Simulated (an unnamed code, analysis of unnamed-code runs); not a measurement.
## Formation energy and levels of the vacancy V_Mg in MgO (Fm-3m)

Charge states of V_Mg in MgO (Fm-3m), set against the band edges. Model: a cell of 54 host atoms with 1 Mg taken out.

Method: place-levels on PBEsol runs: charge-transition levels and formation energies with image-charge correction and potential alignment at the atomic sites; PAW set soft_1, in the unnamed code.

The experiments to compare with:

“Electronic structure of alkaline earth and post-transition metal oxides” (2009, arxiv:0908.1581) quotes from earlier work for MgO, rocksalt (bulk crystal): band gap (literature experimental gap) 7.83 eV [Literature value based on experiment; other listed experimental values range from 7.7 to …].

Most raw output is cut from this account.

### Step 1. Starting point

The cell holds 53 atoms: 26 Mg and 27 O. Cell: a = 8.941 Å, b = 8.941 Å, c = 8.941 Å, α = 60.0°, β = 60.0°, γ = 60.0°. It derives from MgO (space group Fm-3m). Nearest the centre at fractional (0.667, 0.667, 0.333): O28 at 2.11 Å, O32 at 2.11 Å, O44 at 2.11 Å, O34 at 2.11 Å, O50 at 2.11 Å, O46 at 2.11 Å, Mg45 at 2.98 Å, Mg47 at 2.98 Å.

Structure file:

```xyz
53
Lattice="0.0000 6.3223 6.3223 6.3223 0.0000 6.3223 6.3223 6.3223 0.0000" Properties=species:S:1:pos:R:3 pbc="T T T"
Mg    0.0000    0.0000    0.0000
O     2.1074    2.1074    2.1074
Mg    2.1074    2.1074    0.0000
O     4.2149    4.2149    2.1074
Mg    4.2149    4.2149    0.0000
O     6.3223    6.3223    2.1074
Mg    2.1074    0.0000    2.1074
O     4.2149    2.1074    4.2149
Mg    4.2149    2.1074    2.1074
O     6.3223    4.2149    4.2149
Mg    6.3223    4.2149    2.1074
O     8.4297    6.3223    4.2149
Mg    4.2149    0.0000    4.2149
O     6.3223    2.1074    6.3223
Mg    6.3223    2.1074    4.2149
O     8.4297    4.2149    6.3223
Mg    8.4297    4.2149    4.2149
O    10.5372    6.3223    6.3223
Mg    0.0000    2.1074    2.1074
O     2.1074    4.2149    4.2149
Mg    2.1074    4.2149    2.1074
O     4.2149    6.3223    4.2149
Mg    4.2149    6.3223    2.1074
O     6.3223    8.4297    4.2149
Mg    2.1074    2.1074    4.2149
O     4.2149    4.2149    6.3223
Mg    4.2149    4.2149    4.2149
O     6.3223    6.3223    6.3223
Mg    6.3223    6.3223    4.2149
O     8.4297    8.4297    6.3223
Mg    4.2149    2.1074    6.3223
O     6.3223    4.2149    8.4297
Mg    6.3223    4.2149    6.3223
O     8.4297    6.3223    8.4297
Mg    8.4297    6.3223    6.3223
O    10.5372    8.4297    8.4297
Mg    0.0000    4.2149    4.2149
O     2.1074    6.3223    6.3223
Mg    2.1074    6.3223    4.2149
O     4.2149    8.4297    6.3223
Mg    4.2149    8.4297    4.2149
O     6.3223   10.5372    6.3223
Mg    2.1074    4.2149    6.3223
O     4.2149    6.3223    8.4297
Mg    4.2149    6.3223    6.3223
O     6.3223    8.4297    8.4297
Mg    6.3223    8.4297    6.3223
O     8.4297   10.5372    8.4297
Mg    4.2149    4.2149    8.4297
O     6.3223    6.3223   10.5372
O     8.4297    8.4297   10.5372
Mg    8.4297    8.4297    8.4297
O    10.5372   10.5372   10.5372
```

The host's dielectric constants go in as inputs: 3.24 for the electrons alone, 10.37 with the ions, from a response run on this crystal (DFPT, PBEsol) at that run's own cell.

The cell's shortest repeat is 8.9 Å.

### Step 2. What was run first

A transition level is the Fermi level at which two charge states cost the same, so each charge needs its own total energy, at its own relaxed structure.

Random displacements of about 0.05 Å break the site symmetry at the start, so that the relaxation can reach a distorted minimum if there is one. Forces are taken at the zone centre alone. The cell holds 1 electron more than the neutral one, with a uniform background that keeps it neutral on the whole. The electron count is odd, so at least one spin is unpaired; this run locks the moment at 1 μB.

The sampling was tested on the host first: at the k-points planned (1x1x1 Gamma-centred) its energy lies 0.048 eV an atom from the dense-mesh value, so the final energies take a denser sampling.

One state's input; the others differ in charge, spin, start and seed, and in occupations where the table says so.

Input file qm1_M1.relax_smeared/input.yaml:

```yaml
crystal:
  lattice:
    - [0.0, 2.10743285, 2.10743285]
    - [2.10743285, 0.0, 2.10743285]
    - [2.10743285, 2.10743285, 0.0]
  atoms:
    - { symbol: Mg, position: [0.0, 0.0, 0.0] }
    - { symbol: O, position: [0.5, 0.5, 0.5] }
  supercell: [3, 3, 3]
  defects: [{ vacancy: 50 }]
total_charge: -1
basis:
  ecutwfc: 420
  xc_grid: 2
hamiltonian:
  xc: pbesol
  pseudopotentials: { kind: paw, paw: { folder: soft_1 }, xc_functional: pbe }
kpoints:
  mp_grid: { grid: [1, 1, 1] }
magnetization:
  spin_polarized: true
  initial_magnetization: 1
  spin_locking: { lock_magnetization: hard }
scf:
  occupations: { method: fermi_dirac, width: 0.01 }
  max_iter: 80
output:
  forces: true
  charged_corrections: { epsilon: 3.24, static_epsilon: 10.37 }
relax:
  f_tol: 0.01
  max_steps: 80
  random_displacement: { amplitude: 0.05, seed: 5108 }
checkpoint:
  write: "../qm1_M1.relax_smeared.run"
  compress: false
  write_wavefunctions: true
  write_every: 100000
```

On the command line:

```console
$ dft run input.yaml --threads 4 --pin off --max-ram 7536MiB --backend cpu --events-out ev --progress --plain --runs-dir out
```

The relaxed structure is kept and the sampling changed to a 2×2×2 shifted mesh.

The run of this state that the levels use, under PBEsol:

Input file qm1_M1.point/input.yaml:

```yaml
crystal:
  checkpoint: "../qm1_M1.relax_smeared.run"
  host: checkpoint
total_charge: -1
basis:
  ecutwfc: 420
  xc_grid: 2
hamiltonian:
  xc: pbesol
  pseudopotentials: { kind: paw, paw: { folder: soft_1 }, xc_functional: pbe }
kpoints:
  mp_grid: { grid: [2, 2, 2], shift: [0.5, 0.5, 0.5] }
magnetization:
  spin_polarized: true
  initial_magnetization: 1
  spin_locking: { lock_magnetization: hard }
scf:
  occupations: { method: fermi_dirac, width: 0.01 }
  max_iter: 80
output:
  forces: true
  eigenvalues: true
  charged_corrections:
    epsilon: 3.24
    static_epsilon: 10.37
    defect_position: [0.666667, 0.666667, 0.333333]
  eigenstates: { localisation: true }
  populations: true
  efg: {}
checkpoint:
  read: "../qm1_M1.relax_smeared.run"
  write: "../qm1_M1.point.run"
  compress: false
  write_wavefunctions: false
  write_every: 100000
```

Relaxations under PBEsol at the zone centre alone; times on 4 threads of Arm Neoverse N1, shared host:

| charge | moment (μB) | occupations | outcome | steps | largest displacement against the far atoms (Å) | time |
| --- | --- | --- | --- | --- | --- | --- |
| −1 | 1 | fermi-dirac | converged | 6 | 0.13 | 1.8 min |
| 0 | 0 | fermi-dirac | converged | 5 | 0.13 | 35 s |
| 0 | 2 | fermi-dirac | converged | 5 | 0.12 | 1.7 min |

Single points under PBEsol at a 2×2×2 shifted mesh; times on 4 threads of Arm Neoverse N1, shared host:

| charge | moment (μB) | occupations | outcome | time |
| --- | --- | --- | --- | --- |
| −1 | 1 | fermi-dirac | converged | 2.3 min |
| 0 | 0 | fermi-dirac | converged | 66 s |
| 0 | 2 | fermi-dirac | converged | 3.5 min |

Distances (Å) from the ideal centre to the nearest atoms after relaxation with PBEsol:

| charge | moment (μB) | 1. | 2. | 3. | 4. | 5. | 6. |
| --- | --- | --- | --- | --- | --- | --- | --- |
| −1 | 1 | O 2.23 | O 2.23 | O 2.23 | O 2.24 | O 2.24 | O 2.24 |
| 0 | 0 | O 2.23 | O 2.23 | O 2.23 | O 2.23 | O 2.23 | O 2.23 |
| 0 | 2 | O 2.23 | O 2.23 | O 2.23 | O 2.23 | O 2.23 | O 2.23 |

### Step 3. Levels against the band edges, PBEsol

A charged cell interacts with its images and the background, and its potential has another zero than the host's. place-levels removes the first by a point-charge model, screened by the static dielectric constant since the ions have relaxed around the charge, and the second by comparing potentials at atoms far from the defect.

The host is a run of the defect-free crystal in the same cutoffs, grids and k-points, so that basis and sampling errors cancel in part in the differences. The host is run in a cell of 2 atoms on a matching mesh. Its band edges are searched through the zone by a band path, so the gap is smaller than, or equal to, that on the mesh. Chemical potentials are energies per atom of Mg (hcp), run with the same functional and cutoff.

Input file levels.point.yaml:

```yaml
host:
  run: host.point.run
states: [qm1_M1.point.run, q0.point.run, q0_M2.point.run]
geometry_from:
  qm1_M1.point.run: qm1_M1.relax_smeared.run
  q0.point.run: q0.relax_smeared.run
  q0_M2.point.run: q0_M2.relax_smeared.run
chemical_potentials:
  Mg:
    energy: -1912.054729
    dataset: "<sha256 of the dataset>"
epsilon: 3.24
static_epsilon: 10.37
vertical:
  - { from: qm1_M1.point.run, to: qm1_M1.point_neutral.run }
```

On the command line:

```console
$ dft place-levels levels.point.yaml -- --threads 4 --pin off --max-ram 7536MiB
```

Run time: 0.43 s. Hardware: 4 threads of Arm Neoverse N1, shared host.

Levels between the charges placed, in eV above the valence top:

|  | gap (eV) | (0/−1) |
| --- | --- | --- |
| PBEsol | 4.62 | 0.26 |

Corrections by state:

| charge | moment (μB) | image terms and alignment (eV) | band filling (eV) | ε used | over the lowest of its charge, as the program ranks them, band filling apart (eV) |
| --- | --- | --- | --- | --- | --- |
| 0 | 2.0 | 0.000 | - | - | 0.000 |
| −1 | 1.0 | 0.655 | - | 10.37 | 0.000 |
| 0 | 0.0 | 0.000 | - | - | 0.043 |

The charged structures listed were also run neutral, and place-levels reads from each pair, by the potential or the spins, how wide the charge is by which they differ; that can be the carrier of either run.

| charge | rms radius (Å) | spread where it is widest against the cell (Å) | wide from (Å) | reading |
| --- | --- | --- | --- | --- |
| −1 | 4.9 | 2.86 | 1.26 | wide |

The neutral runs of these pairs need not share the spin of the lowest neutral state, and very wide values only mean spread over the cell.

From the program's caveats on the states, each cut to its opening words:

- charge 0 (2 μB), −1 (1 μB), 0: its alignment with the host at atomic sites is doubtful: the cell is too small to show whether the defect's potential has decayed: take a larger one
- charge −1 (1 μB): it parts from the run at its places by a charge that spreads by about 2.9 Å along one vector (1.3 Å or more is wide), by its potential at epsilon 3.24, taken [...]

The host's formation energy from the elements is -2.764 eV per atom; it sets how far the chemical potentials can move.

Limit set by the element alone; other compounds of these elements are not counted. Chemical potentials from the elements' reference states: Mg 0.00 eV, O -5.53 eV. Formation energy by charge state (Mg-rich; gap 4.62 eV):

| charge | at valence top (eV) | at conduction bottom (eV) | correction included (eV) |
| --- | --- | --- | --- |
| 0 | 8.54 | 8.54 | 0.00 |
| −1 | 8.80 | 4.18 | 0.66 |

(Fermi level (eV), lowest formation energy (eV)): (0.00, 8.54), (0.42, 8.38), (0.84, 7.96), (1.26, 7.54), (1.68, 7.13), (2.10, 6.71), (2.52, 6.28), (2.94, 5.86), (3.36, 5.44), (3.78, 5.02), (4.20, 4.60), (4.62, 4.18)

Limit set by the element alone; other compounds of these elements are not counted. Chemical potentials from the elements' reference states: O 0.00 eV, Mg -5.53 eV. Formation energies (O-rich), with the Fermi level at the valence top and at the conduction bottom (gap 4.62 eV):

| charge | at valence top (eV) | at conduction bottom (eV) | correction included (eV) |
| --- | --- | --- | --- |
| 0 | 3.01 | 3.01 | 0.00 |
| −1 | 3.28 | -1.35 | 0.66 |

| Fermi level (eV) | lowest formation energy (eV) |
| --- | --- |
| 0.00 | 3.01 |
| 0.42 | 2.86 |
| 0.84 | 2.44 |
| 1.26 | 2.02 |
| 1.68 | 1.60 |
| 2.10 | 1.18 |
| 2.52 | 0.75 |
| 2.94 | 0.33 |
| 3.36 | -0.09 |
| 3.78 | -0.51 |
| 4.20 | -0.93 |
| 4.62 | -1.35 |

### Step 4. Effect of the sampling

The relaxations' own energies give the levels at their sampling, for comparison.

Input file levels.relax_mesh.yaml:

```yaml
host:
  run: host.relax.run
states: [qm1_M1.relax_smeared.run, q0.relax_smeared.run, q0_M2.relax_smeared.run]
chemical_potentials:
  Mg:
    energy: -1912.054729
    dataset: "<sha256 of the dataset>"
```

On the command line:

```console
$ dft place-levels levels.relax_mesh.yaml -- --threads 4 --pin off --max-ram 7536MiB
```

Wall time 0.17 s (4 threads).

Levels between neighbouring charges, in eV above the valence top:

|  | gap (eV) | (0/−1) |
| --- | --- | --- |
| the zone centre alone | 4.57 | 0.41 |
| a 2×2×2 shifted mesh | 4.62 | 0.26 |

Going from the zone centre alone to a 2×2×2 shifted mesh moves the levels that carry no band-filling term by up to 0.15 eV and formation energies against the elements by up to 0.41 eV.

### Step 5. Summary of results

| Property | Result |
| --- | --- |
| gap of the host | 4.62 eV (PBEsol) |
| level (0/minus 1) | 0.26 eV above the valence top |
| lowest of the charges placed, just above the valence top (0.02 eV) | 0 |
| lowest of the charges placed, just below the conduction bottom (0.02 eV) | −1 |
| lowest formation energy at mid-gap of the charges run, Mg-rich | 6.49 eV |
| lowest formation energy at mid-gap of the charges run, O-rich | 0.97 eV |

Of the charges placed (−1 and 0), the lowest changes at 0.26 eV (0/−1) above the valence top, in a gap of 4.62 eV. (0/−1) lies nearer to a band edge than the share of the finite-size correction in it (0.66 eV), and that correction holds for a localised charge alone. Charges above 0 and below −1 were not placed, so these runs say nothing of levels that involve them. States placed: 0 at 2 μB and 0 μB; −1 at 1 μB. Other spin states or structures, where not listed, weren't placed. Going from the zone centre alone to a 2×2×2 shifted mesh moves the levels that carry no band-filling term by up to 0.15 eV and formation energies against the elements by up to 0.41 eV. The program doubts the alignment of potentials for at least one state, a sign that the cell is small. What this leaves open: the images are only 8.9 Å apart; PBEsol makes the gap too small and tends to spread out bound carriers; where a gas molecule sets a chemical potential or the host's formation energy, its binding is uncorrected; force components of up to 0.19 eV/Å remain in a run at the final settings.

Computed beside measured:

```
                             quantity  measured           PBEsol
band gap (least gap of the host) (eV)      7.83  4.62 (-3.21 eV)
```

Measured values from arxiv:0908.1581 (2009).

How well it matches: The band gap is off by -3.21 eV: a clear miss. Local and semilocal functionals usually give gaps below the measured ones. Zero-point and thermal motion shift the measured gap.

[Logs are printed without paths, hosts, clocks, repeated set-up lines and the standing remarks that a program may print on its own settings, such as how far it seeks lower states.]

[Hosts, paths, dates, database ids (printed as entryN), source tags and the programs' standing remarks are cut or masked in the printed files.]

[Where a table of states has a column of steps, it counts the stored structures, which are thinned; the runs took as many ionic steps or more.]

[A defect's name tells the site on which it was built; relaxed atoms can leave that site.]

[For some hosts the program warned that the k-mesh of the response run may be too coarse for force constants and the static dielectric constant; such warnings are not shown here.]
